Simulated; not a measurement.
**Magnetic state of MnAu2 from several starts**

Does MnAu2 prefer parallel or opposed moments?

Calculated with an electronic-structure code; PBEsol; plane-wave spin-polarised DFT, collinear, default PAW files, self-consistent single point.

In doubt: warnings of the run leave room for a lower electronic state (steps 3, 4, 5), so energies may not be the lowest and differences between runs may mislead; couplings from runs with rigid moments are approximate, which bears on exchange couplings and what follows from them.

## 1. Starting point

The structure is tetragonal, space group I4/mmm (No. 139). The conventional cell has a = 3.388 Å, b = 3.388 Å, c = 8.755 Å, α = 90.00°, β = 90.00°, γ = 90.00°. Mn has 10 Au at 2.78 to 2.97 Å nearest. Au has 5 Mn at 2.78 to 2.97 Å and 5 Au at 2.81 to 2.86 Å nearest. Farther neighbours are not listed.

## 2. Start 1: ferro +

A self-consistent run from these starting moments shows which magnetic state they lead to.

All moments start parallel, the simplest order.

The input, input.yaml:

```yaml
crystal:
  lattice:
    - [-1.6941179184, 1.6941179184, 4.3776572986]
    - [1.6941179184, -1.6941179184, 4.3776572986]
    - [1.6941179184, 1.6941179184, -4.3776572986]
  atoms:
    - { symbol: Mn, position: [0.0, 0.0, 0.0], spin: 3.5 }
    - { symbol: Au, position: [0.66032778, 0.66032778, 0.0] }
    - { symbol: Au, position: [0.33967222, 0.33967222, 0.0] }
magnetization:
  spin_polarized: true
kpoints:
  mp_grid: { grid: [16, 16, 16] }
hamiltonian:
  xc: pbesol
scf:
  occupations: { method: fermi_dirac, width: 0.15 }
checkpoint:
  write: ground.run
  compress: false
  write_wavefunctions: false
  write_every: 100000
```

Run with:

```bash
$ dft run input.yaml --threads 4 --pin off --max-ram 8192MiB --backend cpu --events-out ev --progress --plain --runs-dir out
```

Numbers of over 12 decimals in the logs are rounded to 6 here.

What it wrote:

```text
basis.fft_grid_basis auto: the FFT boxes are laid along the combinations [[1, 0, 1], [0, 1, 1], [0, 0, 1]] of the cell's own vectors, 3.388, 3.388 and 4.990 Å long. The dense box has 24×24×36 points. Along the cell's own vectors, as sized, it would have 36×36×36, 2.25 times as many. Of the 16 symmetry operations that the crystal satisfies within crystal.symmetry.tolerance (time reversal apart; of a slab, those that k [...]
Engine: dft, aarch64-unknown-linux-gnu
Pseudopotentials: kind: paw
Pseudopotential: Mn, paw, valence charge 15, recommended cutoff 420 eV (normal), Mn.paw
Pseudopotential: Au, paw, valence charge 19, recommended cutoff 420 eV (normal), Au.paw
Functional definition: PBEsol
  exchange = pbesol_x
  correlation = pbesol_c
Crystal: 3 atoms, lattice volume = 50.256 Å³
Basis set: ecut = 420 eV, 991 PW (Γ), FFT grids on a1+a3, a2+a3, a3
Bands: 34, of which v1, the nominal top of the filled ones, is band 27 counted from 1 (26 counted from 0)
Symmetry: 16 space group operations
Space group: I4/mmm (ITA 139), of the structure as read, at distance tolerance 3.7e-5 Å
Magnetic group: BNS 139.531 (UNI 1191), of the structure as read, at distance tolerance 3.7e-5 Å
k-points: 349 of 4096
Non-local potential: Mn, projectors of the file, l = 0: 3, l = 1: 2, l = 2: 3, l = 3: 1
Non-local potential: Au, projectors of the file, l = 0: 3, l = 1: 2, l = 2: 2, l = 3: 1
PAW form: soft (Blöchl's): semilocal exchange-correlation on the pseudo side does not see the compensation charge
PAW frozen core: Mn, regenerated for the run's functional, and the local potential with it (the file was generated under x = pbe(κ = 0.804, μ = 0.219515), c = pbe(β = 0.066725))
PAW frozen core: Au, regenerated for the run's functional, and the local potential with it (the file was generated under x = pbe(κ = 0.804, μ = 0.219515), c = pbe(β = 0.066725))
PAW one-centre angular grid: Mn, 590 points (default); XC on 64 Gauss nodes
PAW one-centre angular grid: Au, 590 points (default); XC on 64 Gauss nodes
Initial density: superposition of atomic densities (chi_scale 0.1, normalization cell, long waves kept (reshape's long-wave potential 0.00 eV rms))
Starting moments: Σ|m| = 3.5 μB on 1 of 3 sites
Initial wavefunctions: pseudopotential atomic-orbital guess
Functional: x = pbesol(κ = 0.804, μ = 0.123457), c = pbesol(β = 0.046)
SCF iter   1: F=—  HF=-29886.890689 eV  |F-HF|=—  |Δ(HF+E_count)|=         —  Δρ=1.11e-1 (↑1.11e-1 ↓1.08e-1)  dr2=3.82e1  dr2_m=1.10e-1  M=3.471 μB ∫|m|=3.610 μB  β_m=0.30  ethr=3.10e-3  ⟨swp⟩=4.8  Hψ=78040  notcnv=0
Mixer restart at iter 1: flushing history
preconditioner: auto → Kerker (q_TF=auto, 2.753 Å⁻¹)  [metal: Δε(μ)=0.004 eV  Ē_g=7.905 eV  σ=0.150 eV  W_gap=0.01  n_scr=14 (ndim 8)  ℏωp=28.2 eV  f_vac=0.000  D(μ)=2.28/eV (n_scr^D=22)]
spin=Collinear: Kerker preconditioning applied to the charge; magnetization (m = ρ↑ − ρ↓) channel mixes plain (no charge-response kernel on spin).
SCF iter   2: F=—  HF=-29884.741171 eV  |F-HF|=—  |Δ(HF+E_count)|=    2.15e0  Δρ=5.31e-2 (↑5.31e-2 ↓4.93e-2)  dr2=9.31e0  dr2_m=1.54e-1  M=3.761 μB ∫|m|=3.932 μB  β_m=0.41  ethr=3.10e-3  ⟨swp⟩=3.0  Hψ=50744  notcnv=0  defer=81
SCF iter   3: F=—  HF=-29883.307892 eV  |F-HF|=—  |Δ(HF+E_count)|=    1.43e0  Δρ=2.24e-2 (↑2.24e-2 ↓1.74e-2)  dr2=1.14e0  dr2_m=8.36e-2  M=3.907 μB ∫|m|=4.117 μB  β_m=0.53  ethr=3.10e-3  ⟨swp⟩=2.9  Hψ=44683  notcnv=0  defer=112
SCF iter   4: F=—  HF=-29883.041486 eV  |F-HF|=—  |Δ(HF+E_count)|=   2.66e-1  Δρ=1.29e-2 (↑8.00e-3 ↓1.29e-2)  dr2=1.29e-1  dr2_m=1.04e-2  M=3.983 μB ∫|m|=4.218 μB  β_m=0.64  ethr=2.15e-3  ⟨swp⟩=2.6  Hψ=34941  notcnv=0  defer=133
SCF iter   5: F=—  HF=-29883.098908 eV  |F-HF|=—  |Δ(HF+E_count)|=   5.74e-2  Δρ=7.97e-3 (↑2.75e-3 ↓7.97e-3)  dr2=5.17e-2  dr2_m=4.13e-3  M=4.020 μB ∫|m|=4.262 μB  β_m=0.82  ethr=2.43e-4  ⟨swp⟩=2.8  Hψ=49349  notcnv=0  defer=138
SCF iter   6: F=—  HF=-29883.112751 eV  |F-HF|=—  |Δ(HF+E_count)|=   1.38e-2  Δρ=2.26e-3 (↑9.67e-4 ↓2.26e-3)  dr2=4.14e-3  dr2_m=8.17e-4  M=4.035 μB ∫|m|=4.277 μB  β_m=0.91  ethr=9.75e-5  ⟨swp⟩=2.2  Hψ=35049  notcnv=0  defer=138
SCF iter   7: F=—  HF=-29883.112320 eV  |F-HF|=—  |Δ(HF+E_count)|=   4.31e-4  Δρ=5.64e-4 (↑5.64e-4 ↓5.21e-4)  dr2=1.91e-4  dr2_m=1.01e-4  M=4.034 μB ∫|m|=4.278 μB  β_m=0.96  ethr=7.82e-6  ⟨swp⟩=1.7  Hψ=28540  notcnv=0  defer=132
SCF iter   8: F=—  HF=-29883.112277 eV  |F-HF|=—  |Δ(HF+E_count)|=   4.29e-5  Δρ=6.91e-5 (↑5.91e-5 ↓6.91e-5)  dr2=5.74e-6  dr2_m=8.05e-7  M=4.033 μB ∫|m|=4.278 μB  β_m=0.98  ethr=3.61e-7  ⟨swp⟩=2.1  Hψ=32200  notcnv=0  defer=132
SCF iter   9: F=—  HF=-29883.112278 eV  |F-HF|=—  |Δ(HF+E_count)|=   1.16e-6  Δρ=4.16e-5 (↑3.49e-5 ↓4.16e-5)  dr2=1.96e-6  dr2_m=3.90e-7  M=4.033 μB ∫|m|=4.278 μB  β_m=0.99  ethr=1.08e-8  ⟨swp⟩=2.0  Hψ=37952  notcnv=0  defer=132
SCF iter  10: F=—  HF=-29883.112278 eV  |F-HF|=—  |Δ(HF+E_count)|=   3.70e-7  Δρ=7.09e-6 (↑5.10e-6 ↓7.09e-6)  dr2=4.30e-8  dr2_m=1.11e-8  M=4.033 μB ∫|m|=4.278 μB  β_m=0.99  ethr=3.70e-9  ⟨swp⟩=2.0  Hψ=32955  notcnv=0  defer=132
SCF iter  11: F=-29883.112278 eV  HF=-29883.112278 eV  |F-HF|=8.47e-9  |Δ(HF+E_count)|=   7.57e-9  Δρ=2.33e-6 (↑2.33e-6 ↓1.50e-6)  dr2=1.00e-8  dr2_m=1.50e-10  M=4.033 μB ∫|m|=4.278 μB  ethr=8.11e-11  ⟨swp⟩=1.3  Hψ=68095  notcnv=0
SCF 1 converged in 11 iterations: F = -29883.112278 eV  dr2 = 1.00e-8
  greatest PAW one-centre occupation: 1.002 electrons in one spin orbital (limit 2), on the Mn atom at site 0 (counted from 0), in its partial waves of l = 1
SCF converged after 11 iterations
Magnetization: 4.0332 μB (28.5166 up, 24.4834 down)
Absolute magnetization: 4.2812 μB (∫|ρ↑−ρ↓|, with the PAW one-centre terms)
Spin contamination: 0.1819 ħ² per cell (⟨S²⟩ above its minimum at these occupations)
Per-site moments (μB) at R_I (Å): [(3.873053, 1.145421), (0.053855, 1.145421), (0.053855, 1.145421)]
Free energy (F): -29883.112278 eV
Harris-Foulkes:  -29883.112278 eV  (|F-HF|=8.47e-9)
Internal energy: -29883.034455 eV  (E = F + TS)
E sigma→0 (E₀):  -29883.073366 eV
Entropy (-TS):   -0.077823 eV (-25.941 meV/atom)
Fermi energy:    18.174783 eV
--- Per-component energies (eV) ---
  E_band       = -706.861510
  E_kinetic    = 1508.069852
  E_local      = -5453.219257  (includes V_loc(G=0)·N_el)
  E_nonlocal   = 402.583762
  E_hartree    = 2278.838953
  E_xc         = -564.369114
  E_vxc        = -692.068599  (∫ρ·V_xc dr)
  E_paw        = -20404.904993  (= ΣΔE_a)
  E_vpaw       = -1029.909551  (= ΣTr[D̂ρ^β])
  E_aug_tail   = 0.002859  (compensation charges beyond the density's cutoff)
  E_ewald      = -7650.825126
  E_core_change = 0.788608  (= ΣΔE_core)
  E_smearing   = -0.077823  (= −TS)
  E_closure    = 0.000000  (closes the sum)
  Σ components = -29883.112278   (vs F -29883.112278, Δ=0.00e0)
```

Run time: 32 s. Hardware: 4 threads of Arm Neoverse N1, shared host; peak memory 0.98 GiB.

In the SCF lines HF is the Harris–Foulkes energy and dr2 the Hartree energy of the density residual, in eV; the loop may stop once dr2 is under the threshold and the program's other checks hold. Hψ counts applications of the Hamiltonian.

Site moment by atom:

```csv
atom,site moment (μB)
Mn1,3.87
Au2,0.05
Au3,0.05
```

The run ends ferromagnetic, with moments up to 3.87 μB.

## 3. Run 2 (antiferro q=(0,0,1/2) +−)

Wavevectors q are in fractions of the reciprocal vectors of the first cell as typed.

Now an order with opposed moments, at the same cutoff and smearing.

The cell is doubled to 6 atoms to hold this order.

input.yaml, the sections that differ from step 2:

```yaml
crystal:
  lattice:
    - [-1.6941179184, 1.6941179184, 4.3776572986]
    - [1.6941179184, -1.6941179184, 4.3776572986]
    - [3.3882358368, 3.3882358368, -8.7553145972]
  atoms:
    - { symbol: Mn, position: [0.0, 0.0, 0.0], spin: 3.5 }
    - { symbol: Mn, position: [0.0, 0.0, 0.5], spin: -3.5 }
    - { symbol: Au, position: [0.66032778, 0.66032778, 0.0] }
    - { symbol: Au, position: [0.66032778, 0.66032778, 0.5] }
    - { symbol: Au, position: [0.33967222, 0.33967222, 0.0] }
    - { symbol: Au, position: [0.33967222, 0.33967222, 0.5] }
kpoints:
  mp_grid: { grid: [16, 16, 8] }
# magnetization, hamiltonian, scf, checkpoint: as in step 2
```

What it wrote:

```text
[...]
band count auto-derived: 69 (N_el = 106.0; filled up to band 53; 68 by the electrons, moments and atoms)
[...]
Crystal: 6 atoms, lattice volume = 100.512 Å³
Basis set: ecut = 420 eV, 1963 PW (Γ), FFT grids on a1+a2+a3, a2, −a1+a2
Bands: 69, of which v1, the nominal top of the filled ones, is band 53 counted from 1 (52 counted from 0)
Symmetry: 8 space group operations
[...]
k-points: 333 of 2048
[...]
Starting moments: Σ|m| = 7 μB on 2 of 6 sites
Starting magnetic order: antiferromagnet; a translation exchanges its spin sublattices: spin-degenerate at every k-point
[...]
SCF iter   1: F=—  HF=-59773.457528 eV  |F-HF|=—  |Δ(HF+E_count)|=         —  Δρ=1.10e-1 (↑1.10e-1 ↓1.10e-1)  dr2=7.77e1  dr2_m=1.50e-1  M=0.000 μB ∫|m|=6.873 μB  β_m=0.30  ethr=3.10e-3  ⟨swp⟩=4.8  Hψ=71128  notcnv=0  defer=609
[...]
SCF iter  12: F=-59765.940111 eV  HF=-59765.940111 eV  |F-HF|=2.58e-9  |Δ(HF+E_count)|=  7.06e-10  Δρ=9.19e-7 (↑9.19e-7 ↓9.19e-7)  dr2=3.00e-9  dr2_m=2.28e-11  M=0.000 μB ∫|m|=8.406 μB  ethr=1.06e-11  ⟨swp⟩=1.9  Hψ=59211  notcnv=0
SCF 1 converged in 12 iterations: F = -59765.940111 eV  dr2 = 3.00e-9
[...]
WARN: an SCF from ferromagnetic starting moments (-3.92, -3.92, 0.00, 0.00, 0.00, 0.00 Bohr magnetons, atom by atom) was not made, by what the run has read of turns of its moments that order reads lower: the deck asks for what bars it, or types moments that do (magnetization.spin_polarized, in the input reference, names some of the keys), or the run goes by scf.lower_state_search: light, the default, which as a rule tries one only behind a close that has lost an order of both signs, or on which an open d or half-filled 4f shell of a PAW file has lost a moment that was set nearer to Hund's than to what is left; [rest of the remark cut]
SCF converged after 12 iterations
Magnetization: 0.0000 μB (53.0000 up, 53.0000 down)
Absolute magnetization: 8.4223 μB (∫|ρ↑−ρ↓|, with the PAW one-centre terms)
[...]
Per-site moments (μB) at R_I (Å): [(3.902676, 1.145421), (-3.902676, 1.145421), (-0.000867567, 1.145421), (0.000867567, 1.145421), (-0.000867567, 1.145421), (0.000867567, 1.145421)]
Free energy (F): -59765.940111 eV
[...]
Internal energy: -59765.690772 eV  (E = F + TS)
E sigma→0 (E₀):  -59765.815442 eV
Entropy (-TS):   -0.249339 eV (-41.556 meV/atom)
Fermi energy:    18.214215 eV
[...]
```

Run time: 100 s. Hardware: 4 threads; peak memory 2.5 GiB.

Site moment by atom:

```csv
atom,site moment (μB)
Mn1,3.90
Mn2,-3.90
Au3,0.00
Au4,0.00
Au5,0.00
Au6,0.00
```

The run ends antiferromagnetic, with moments up to 3.90 μB, 47.4 meV an atom above the first run in free energy.

## 4. Order 3, typed as antiferro q=(1/2,1/2,1/2) +−

The density is converged from the given moments; the state reached depends on that start.

The cell is doubled to 6 atoms to hold this order.

This run holds the same structure in another cell (a 4.990 → 9.981 Å, b 4.990 → 8.755 Å, c 9.981 → 3.388 Å, α 140.3 → 90.0°, β 140.3 → 70.2°, γ 57.4 → 28.7°).

input.yaml, the sections that differ from step 3:

```yaml
crystal:
  lattice:
    - [-3.3882358368, 3.3882358368, 8.7553145972]
    - [0.0, 0.0, 8.7553145972]
    - [0.0, 3.3882358368, 0.0]
  atoms:
    - { symbol: Mn, position: [0.0, 0.0, 0.0], spin: 3.5 }
    - { symbol: Mn, position: [0.5, 0.0, 0.0], spin: -3.5 }
    - { symbol: Au, position: [0.0, 0.66032778, 0.0] }
    - { symbol: Au, position: [0.5, 0.66032778, 0.0] }
    - { symbol: Au, position: [0.0, 0.33967222, 0.0] }
    - { symbol: Au, position: [0.5, 0.33967222, 0.0] }
kpoints:
  mp_grid: { grid: [8, 16, 16] }
# magnetization, hamiltonian, scf, checkpoint: as in step 3
```

What it wrote:

```text
[...]
Crystal: 6 atoms, lattice volume = 100.512 Å³
Basis set: ecut = 420 eV, 1969 PW (Γ), FFT grids on a1−a2−a3, a2, a3
Bands: 69, of which v1, the nominal top of the filled ones, is band 53 counted from 1 (52 counted from 0)
Symmetry: 16 space group operations
[...]
k-points: 205 of 2048
[...]
Starting moments: Σ|m| = 7 μB on 2 of 6 sites
[...]
Per-site moments (μB) at R_I (Å): [(3.929395, 1.145421), (-3.929395, 1.145421), (-0.056263, 1.145421), (0.056263, 1.145421), (-0.056263, 1.145421), (0.056263, 1.145421)]
Free energy (F): -59766.075860 eV
[...]
Internal energy: -59765.871590 eV  (E = F + TS)
E sigma→0 (E₀):  -59765.973725 eV
Entropy (-TS):   -0.204270 eV (-34.045 meV/atom)
Fermi energy:    18.279376 eV
[...]
[key lines of the parts left out:]
SCF converged after 11 iterations
Magnetization: 0.0000 μB (53.0000 up, 53.0000 down)
```

It took 56 s on 4 threads; peak memory 1.7 GiB; 3.6 min of CPU time.

Site moment by atom:

```csv
atom,site moment (μB)
Mn1,3.93
Mn2,-3.93
Au3,-0.06
Au4,0.06
Au5,-0.06
Au6,0.06
```

The run ends antiferromagnetic, with moments up to 3.93 μB, 24.8 meV an atom above the first run in free energy.

## 5. Start 4: antiferro q=(0,1/2,0) +−

The cell is doubled to 6 atoms to hold this order.

This run holds the same structure in another cell (a 9.981 → 4.990 Å, b 8.755 → 9.981 Å, c 3.388 → 4.990 Å, α 90.0 → 140.3°, β 70.2 → 140.3°, γ 28.7 → 57.4°).

input.yaml, the sections that differ from step 4:

```yaml
crystal:
  lattice:
    - [-1.6941179184, 1.6941179184, 4.3776572986]
    - [3.3882358368, -3.3882358368, 8.7553145972]
    - [1.6941179184, 1.6941179184, -4.3776572986]
  atoms:
    - { symbol: Mn, position: [0.0, 0.0, 0.0], spin: 3.5 }
    - { symbol: Mn, position: [0.0, 0.5, 0.0], spin: -3.5 }
    - { symbol: Au, position: [0.66032778, 0.33016389, 0.0] }
    - { symbol: Au, position: [0.66032778, 0.83016389, 0.0] }
    - { symbol: Au, position: [0.33967222, 0.16983611, 0.0] }
    - { symbol: Au, position: [0.33967222, 0.66983611, 0.0] }
kpoints:
  mp_grid: { grid: [16, 8, 16] }
# magnetization, hamiltonian, scf, checkpoint: as in step 4
```

What it wrote:

```text
[...]
Crystal: 6 atoms, lattice volume = 100.512 Å³
Basis set: ecut = 420 eV, 1975 PW (Γ), FFT grids on a1+a3, a2+2a3, a3
Bands: 69, of which v1, the nominal top of the filled ones, is band 53 counted from 1 (52 counted from 0)
Symmetry: 4 space group operations
[...]
k-points: 554 of 2048
[...]
Starting moments: Σ|m| = 7 μB on 2 of 6 sites
[...]
Per-site moments (μB) at R_I (Å): [(3.896528, 1.145421), (-3.896528, 1.145421), (-0.017851, 1.145421), (0.017851, 1.145421), (0.017851, 1.145421), (-0.017851, 1.145421)]
Free energy (F): -59765.993925 eV
[...]
Internal energy: -59765.759030 eV  (E = F + TS)
E sigma→0 (E₀):  -59765.876477 eV
Entropy (-TS):   -0.234895 eV (-39.149 meV/atom)
Fermi energy:    18.272846 eV
[...]
[key lines of the parts left out:]
SCF converged after 12 iterations
Magnetization: 0.0000 μB (53.0000 up, 53.0000 down)
```

It took 2.8 min on 4 threads; peak memory 3.8 GiB; 11 min of CPU time.

The run ends antiferromagnetic, with moments up to 3.90 μB, 38.4 meV an atom above the first run in free energy.

## 6. Ranking

Lowest of the starts tried; no proof of the ground state. Ranking, by row:

```csv
typed order,final state,order kept,energy over the lowest (meV an atom),energy (meV a magnetic atom),largest moment (μB),net moment (μB a cell),atoms
ferro +,ferromagnetic,yes,0,0,3.873,4.033,3
"antiferro q=(1/2,1/2,1/2) +-",antiferromagnetic,yes,24.78,74.35,3.929,0,6
"antiferro q=(0,1/2,0) +-",antiferromagnetic,yes,38.44,115.3,3.897,0,6
"antiferro q=(0,0,1/2) +-",antiferromagnetic,yes,47.41,142.2,3.903,0,6
```

## 7. Against a Heisenberg model

Couplings from a run on the lowest state (rigid moments), the nearest shells, then any above a tenth of the largest J:

```csv
pair,distance (Å),mean J (meV),range within the shell (meV)
Mn–Mn,3.39,9.60,0
Mn–Mn,4.79,2.66,0
Mn–Mn,4.99,4.84,0
Mn–Mn,6.78,-0.464,0
Mn–Mn,6.92,0.546,0
Mn–Mn,7.58,-0.0752,0
Mn–Mn,8.42,-1.54,0
Mn–Mn,8.76,-1.62,0
```

With E = −Σ J e·e over ordered pairs, summed pair by pair out to 11.07 Å, the orders cost (meV a magnetic atom):

```csv
typed order,self-consistent,from the couplings
ferro +,0.0,0.0
"antiferro q=(1/2,1/2,1/2) +-",74.3,69.9
"antiferro q=(0,1/2,0) +-",115.3,92.2
"antiferro q=(0,0,1/2) +-",142.2,112.7
```

## 8. Outcome

* lowest state found: ferromagnetic (typed ferro +)
* largest site moment in that state: 3.87 μB
* net moment a cell in that state: 4.03 μB
* next state: antiferromagnetic, 74.3 meV a magnetic atom higher

In words: Of the runs that finished, the ferromagnetic state from the start «ferro +» lies lowest, with moments up to 3.87 μB, 74 meV a magnetic atom below the next, an antiferromagnetic state. The moments on Mn change by no more than 2 % between the orders, so they keep their size. The couplings rank the orders as the self-consistent runs do; the largest miss is 29.5 meV, on an order at 142 meV. These are free energies at a smearing of 0.15 eV; extrapolated to zero width the step to the next state is 86.5 meV a magnetic atom.

What this leaves open: Only free energies at a smearing of 0.15 eV are compared; with states at the Fermi level the differences shift at zero width. Only 4 distinct end states were reached, which is no proof of the ground state: further patterns and wavevectors are not in the ranking. The cell is a computed entry of a database, at its computed volume; whether it is the phase that this substance takes at low temperature was not checked, so the results belong to this structure alone.

[Logs and program files are shortened in this print: banners, set-up blocks, solver, clock and traceback lines can be left out without a mark of their own.]

[Logs are printed without paths, hosts, clocks, repeated set-up lines and the standing remarks that a program may print on its own settings, such as how far it seeks lower states.]

[Hosts, paths, dates, database ids (printed as entryN), source tags and the programs' standing remarks are cut or masked in the printed files.]

[Where a cell is said to come from a database of computed structures, the database is the Materials Project.]
